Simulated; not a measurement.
**Carriers in Al2O3**

How do electrons and holes move in Al2O3? Find the band edges, their curvature and the transport coefficients against doping.

Program: an electronic-structure code. Level of theory: DFT PBEsol, scalar-relativistic, plane waves, PAW; PAW set soft_1. Results are calculated unless marked as measured.

## (1) The starting structure

The structure is orthorhombic, space group Cmc2_1 (No. 36). The conventional cell has a = 9.671 Å, b = 5.504 Å, c = 4.925 Å, α = 90.00°, β = 90.00°, γ = 90.00°. Nearest to Al lie 4 O at 1.68 to 1.80 Å. Nearest to O lie 2 Al at 1.68 Å. Nearest to O lie 3 Al at 1.78 to 1.80 Å. Farther neighbours and most contacts between anions are not listed.

## (2) A first look on a coarse mesh

A cheap first run: it tells metal from semiconductor and sets the mesh and the occupations of what follows.

File input.yaml:

```yaml
crystal:
  lattice:
    - [4.83555843, -2.75216853, 0.0]
    - [4.83555843, 2.75216853, 0.0]
    - [0.0, 0.0, 4.92453293]
  atoms:
    - { symbol: Al, position: [0.99232898, 0.67136322, 0.93177223] }
    - { symbol: Al, position: [0.32863678, 0.00767102, 0.93177223] }
    - { symbol: Al, position: [0.67136322, 0.99232898, 0.43177223] }
    - { symbol: Al, position: [0.00767102, 0.32863678, 0.43177223] }
    - { symbol: O, position: [0.78089821, 0.21910179, 0.4891512] }
    - { symbol: O, position: [0.89893713, 0.65883601, 0.58752217] }
    - { symbol: O, position: [0.34116399, 0.10106287, 0.58752217] }
    - { symbol: O, position: [0.65883601, 0.89893713, 0.08752217] }
    - { symbol: O, position: [0.10106287, 0.34116399, 0.08752217] }
    - { symbol: O, position: [0.21910179, 0.78089821, 0.9891512] }
kpoints:
  mp_grid: { grid: [4, 4, 4] }
hamiltonian:
  xc: pbesol
  pseudopotentials: { kind: paw, paw: { folder: soft_1 }, xc_functional: pbe }
scf:
  occupations: { method: gaussian, width: 0.1 }
output:
  forces: true
  stress: true
  eigenvalues: true
basis:
  ecutwfc: 600.0
```

Started as:

```
$ dft run input.yaml --threads 8 --pin off --max-ram 16384MiB --backend cpu --events-out ev --progress --plain --runs-dir out
```

Numbers of over 12 decimals in the logs are rounded to 6 here.

The log of the run:

```text
Engine: dft, aarch64-unknown-linux-gnu
Pseudopotentials: kind: paw
Pseudopotential: Al, paw, valence charge 3, recommended cutoff 420 eV (normal), soft_1/Al.paw
Pseudopotential: O, paw, valence charge 6, recommended cutoff 420 eV (normal), soft_1/O.paw
Functional definition: PBEsol
  exchange = pbesol_x
  correlation = pbesol_c
Crystal: 10 atoms, lattice volume = 131.074 Å³
Basis set: ecut = 600 eV, 4375 PW (Γ), exchange–correlation on 90×90×80 points (8 copies of the dense FFT grid, shifted against one another)
Bands: 34, of which v1, the nominal top of the filled ones, is band 24 counted from 1 (23 counted from 0)
Symmetry: 4 space group operations
Space group: Cmc21 (ITA 36), of the structure as read, at distance tolerance 5.1e-5 Å
k-points: 21 of 64 (time reversal used)
Non-local potential: Al, projectors of the file, l = 0: 2, l = 1: 2, l = 2: 1
Non-local potential: O, projectors of the file, l = 0: 2, l = 1: 2, l = 2: 1
PAW form: soft (Blöchl's): semilocal exchange-correlation on the pseudo side does not see the compensation charge
PAW frozen core: Al, regenerated for the run's functional, and the local potential with it (the file was generated under x = pbe(κ = 0.804, μ = 0.219515), c = pbe(β = 0.066725))
PAW frozen core: O, regenerated for the run's functional, and the local potential with it (the file was generated under x = pbe(κ = 0.804, μ = 0.219515), c = pbe(β = 0.066725))
PAW one-centre angular grid: Al, 110 points (default); XC on 64 Gauss nodes
PAW one-centre angular grid: O, 110 points (default); XC on 64 Gauss nodes
Initial density: superposition of atomic densities (chi_scale 0.1, normalization cell, long waves kept (reshape's long-wave potential 0.01 eV rms))
Initial wavefunctions: pseudopotential atomic-orbital guess
Functional: x = pbesol(κ = 0.804, μ = 0.123457), c = pbesol(β = 0.046)
SCF iter   1: F=—  HF=-5482.872395 eV  |F-HF|=—  |Δ(HF+E_count)|=         —  Δρ=1.17e-1  dr2=1.87e1  ethr=3.10e-3  ⟨swp⟩=6.6  Hψ=3466  notcnv=0  defer=9
preconditioner: auto → Resta (q_TF=auto, 2.308 Å⁻¹)  ε∞=2.8  [insulator: Δε(μ)=5.963 eV  Ē_g=16.698 eV  σ=0.100 eV  W_gap=1.00  n_scr=26 (ndim 8)  ℏωp=22.5 eV  f_vac=0.032  D(μ)=0.00/eV (n_scr^D=0)  ε∞_Penn≈2.8]
SCF iter   2: F=—  HF=-5477.807406 eV  |F-HF|=—  |Δ(HF+E_count)|=    5.06e0  Δρ=4.56e-2  dr2=1.17e0  ethr=3.10e-3  ⟨swp⟩=3.5  Hψ=1839  notcnv=0  defer=52
SCF iter   3: F=—  HF=-5477.586628 eV  |F-HF|=—  |Δ(HF+E_count)|=   2.21e-1  Δρ=2.06e-2  dr2=3.86e-1  ethr=2.44e-3  ⟨swp⟩=2.0  Hψ=1008  notcnv=0  defer=41
automatic band count: iteration 3 solves 33 bands in place of 34: the levels show a gap, and the empty bands left out lie too high to hold charge; the band table lists the bands solved (type scf.n_extra_bands for more)
SCF iter   4: F=—  HF=-5477.562639 eV  |F-HF|=—  |Δ(HF+E_count)|=   2.40e-2  Δρ=6.51e-3  dr2=4.19e-2  ethr=8.05e-4  ⟨swp⟩=2.5  Hψ=1081  notcnv=0  defer=20
automatic band count: iteration 4 solves 32 bands in place of 33: the levels show a gap, and the empty bands left out lie too high to hold charge; the band table lists the bands solved (type scf.n_extra_bands for more)
SCF iter   5: F=—  HF=-5477.556311 eV  |F-HF|=—  |Δ(HF+E_count)|=   6.33e-3  Δρ=1.47e-3  dr2=2.38e-3  ethr=8.73e-5  ⟨swp⟩=3.0  Hψ=1379  notcnv=0  defer=29
SCF iter   6: F=—  HF=-5477.561034 eV  |F-HF|=—  |Δ(HF+E_count)|=   4.72e-3  Δρ=2.96e-4  dr2=1.56e-4  ethr=4.95e-6  ⟨swp⟩=2.0  Hψ=1059  notcnv=0  defer=11
automatic band count: iteration 6 solves 31 bands in place of 32: the levels show a gap, and the empty bands left out lie too high to hold charge; the band table lists the bands solved (type scf.n_extra_bands for more)
SCF iter   7: F=—  HF=-5477.561302 eV  |F-HF|=—  |Δ(HF+E_count)|=   2.68e-4  Δρ=5.64e-5  dr2=8.66e-6  ethr=3.24e-7  ⟨swp⟩=2.0  Hψ=1009  notcnv=0  defer=11
SCF iter   8: F=—  HF=-5477.561193 eV  |F-HF|=—  |Δ(HF+E_count)|=   1.08e-4  Δρ=1.31e-5  dr2=2.52e-7  ethr=1.80e-8  ⟨swp⟩=2.0  Hψ=1123  notcnv=0  defer=13
SCF iter   9: F=-5477.561194 eV  HF=-5477.561194 eV  |F-HF|=1.18e-8  |Δ(HF+E_count)|=   4.93e-7  Δρ=2.76e-6  dr2=8.49e-9  ethr=2.08e-10  ⟨swp⟩=10.2  Hψ=3249  notcnv=0
SCF 1 converged in 9 iterations: F = -5477.561194 eV  dr2 = 8.49e-9
  greatest PAW one-centre occupation: 0.858 electrons in one spin orbital (limit 2), on the O atom at site 9 (counted from 0), in its partial waves of l = 0
SCF converged after 9 iterations
Free energy (F): -5477.561194 eV
Harris-Foulkes:  -5477.561194 eV  (|F-HF|=1.18e-8)
Internal energy: -5477.561194 eV  (E = F + TS)
E sigma→0 (E₀):  -5477.561194 eV
Fermi energy:    4.699852 eV
--- Per-component energies (eV) ---
  E_band       = -181.741402
  E_kinetic    = 1124.112328
  E_local      = -2931.757775  (includes V_loc(G=0)·N_el)
  E_nonlocal   = 358.646375
  E_hartree    = 1107.559672
  E_xc         = -578.482657
  E_vxc        = -667.396188  (∫ρ·V_xc dr)
  E_paw        = -2774.618646  (= ΣΔE_a)
  E_vpaw       = -280.467497  (= ΣTr[D̂ρ^β])
  E_aug_tail   = 0.001202  (compensation charges beyond the density's cutoff)
  E_ewald      = -1783.309977
  E_core_change = 0.288284  (= ΣΔE_core)
  E_smearing   = -0.000000  (= −TS)
  E_closure    = -0.000000  (closes the sum)
  Σ components = -5477.561194   (vs F -5477.561194, Δ=0.00e0)
--- Forces (eV/Å), atoms counted from 1 ---
  atom   1  Al     0.06962562    -0.00599719    -0.02017375
  atom   2  Al    -0.06962562    -0.00599719    -0.02017375
  atom   3  Al     0.06962562     0.00599719    -0.02017375
  atom   4  Al    -0.06962562     0.00599719    -0.02017375
  atom   5  O      0.00000000     0.06601621     0.07306496
  atom   6  O     -0.01684222     0.00567318    -0.01635678
  atom   7  O      0.01684222     0.00567318    -0.01635678
  atom   8  O     -0.01684222    -0.00567318    -0.01635678
  atom   9  O      0.01684222    -0.00567318    -0.01635678
  atom  10  O      0.00000000    -0.06601621     0.07306496
  max |Σ_I F_I| component: 7.80e-6 eV/Å
--- Stress (GPa, compression-positive) ---
        1.973295       0.000000       0.000000
        0.000000       1.821639       0.000000
        0.000000       0.000000       1.834189
  P = ⅓ Tr σ = 1.8764 GPa (18.764 kbar)
--- Band table (eV; the first three rows and the last of 21) ---
  k-point 0: bands = [... 20 lower, 1.7142, 2.1004, 2.5413, 2.5804, 6.8193, 11.0958, 11.2906, 11.6015, ... 3 higher]
  k-point 1: bands = [... 20 lower, 1.9233, 2.0917, 2.5020, 2.5165, 7.6261, 10.7747, 11.0240, 11.2843, ... 3 higher]
  k-point 2: bands = [... 20 lower, 2.1335, 2.1335, 2.4356, 2.4356, 9.2452, 9.2452, 10.6364, 10.6364, ... 3 higher]
  k-point 20: bands = [... 20 lower, 1.8399, 1.8399, 2.3483, 2.3483, 10.1846, 10.1846, 10.5932, 10.5932, ... 3 higher]
```

Elapsed: 1.6 s, on 8 threads of Arm Neoverse V2, shared host; peak memory 0.61 GiB.

A gap read on the k-mesh alone can miss the band edges.

This step gave:

```yaml
free_energy: -5477.5612 eV
pressure: 1.876 GPa
energy_per_atom: -547.7561 eV
volume_per_atom: 13.11 Å³/atom
vbm_k: 0, 0, 0
cbm_k: 0, 0, 0
gap_on_the_ground_state_mesh: 4.239 eV
direct_gap_on_the_ground_state_mesh: 4.239 eV
```

Force by atom:

```csv
atom,x (eV/Å),y (eV/Å),z (eV/Å),size
Al1,0.0696,-0.0060,-0.0202,0.0727
Al2,-0.0696,-0.0060,-0.0202,0.0727
Al3,0.0696,0.0060,-0.0202,0.0727
Al4,-0.0696,0.0060,-0.0202,0.0727
O5,0.0000,0.0660,0.0731,0.0985
O6,-0.0168,0.0057,-0.0164,0.0242
O7,0.0168,0.0057,-0.0164,0.0242
O8,-0.0168,-0.0057,-0.0164,0.0242
O9,0.0168,-0.0057,-0.0164,0.0242
O10,0.0000,-0.0660,0.0731,0.0985
```

The cell starts compressed (1.9 GPa), and the mesh shows a gap of 4.24 eV.

(Part 1 of 4 ends here.)

[Launcher and loader lines and one remark on files are left out of these logs.]

[Logs are printed without paths, hosts, clocks, repeated set-up lines and the standing remarks that a program may print on its own settings, such as how far it seeks lower states.]

[Hosts, paths, dates, database ids (printed as entryN), source tags and the programs' standing remarks are cut or masked in the printed files.]
